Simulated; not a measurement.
Two G0W0 runs on WSe2 (P6_3/mmc).

The database entry behind the starting cell differs from later determinations by our own check (a about 0.2 % long), so it need not match the best structure at ambient conditions.

The structure is hexagonal, space group P6_3/mmc (No. 194). The conventional cell has a = 3.290 Å, b = 3.290 Å, c = 12.970 Å, α = 90.00°, β = 90.00°, γ = 120.00°. Nearest to W lie 6 Se at 2.53 Å. Se has 3 W at 2.53 Å nearest. Farther neighbours and most contacts between anions are not listed.

```
W Se
1.0
     3.29000    0.00000    0.00000
    -1.64500    2.84922    0.00000
     0.00000    0.00000   12.97000
W Se
2 4
Direct
  0.33333 0.66667 0.25000
  0.66667 0.33333 0.75000
  0.33333 0.66667 0.62100
  0.66667 0.33333 0.12100
  0.33333 0.66667 0.87900
  0.66667 0.33333 0.37900
```

The cell and positions come from the Crystallography Open Database and are kept as given unless a step says otherwise. Spin-orbit coupling is left out unless a run names it.

The first (start PBE, 6×6×2 mesh, 276 empty bands, screening to 100 eV, hard PAW files; 1 × NVIDIA H100 80GB HBM3 (shared by 6 runs) with 2 threads of AMD EPYC 7R13 (Zen 3), shared host) gave, on its mesh: starting gap 0.98 eV, G0W0 gap 1.24 eV, RPA ε∞ (mean) 12.65, 36 s.

Q: The second changes files from hard PAW to PAW set soft_1 and ecutfock ratio from - to 2. What does it give?

It gave: starting gap 0.98 eV, G0W0 gap 1.24 eV, RPA ε∞ (mean) 12.65, 34 s. The G0W0 gap moves by −0.0002 eV, −0.001 eV from the start and +0.001 eV from the correction. Σc changes by −0.01 eV at the valence top and −0.01 eV at the conduction bottom, and Σx − Vxc between them by −0.004 eV.

Limits: not at the basis limit; no spin-orbit coupling; coarse k mesh.

[Paths, hosts, dates, memory and timing lines, banners, echoed tables and standing remarks are left out of the program output.]

[Logs are printed without paths, hosts, clocks, repeated set-up lines and the standing remarks that a program may print on its own settings, such as how far it seeks lower states.]

[Runs of the session that timed out or met a known fault of the program may be left out.]

[Cells called generated may have been cut or substituted from an entry of the Crystallography Open Database or the Materials Project.]

[Hosts, paths, dates, database ids (printed as entryN), source tags and the programs' standing remarks are cut or masked in the printed files.]
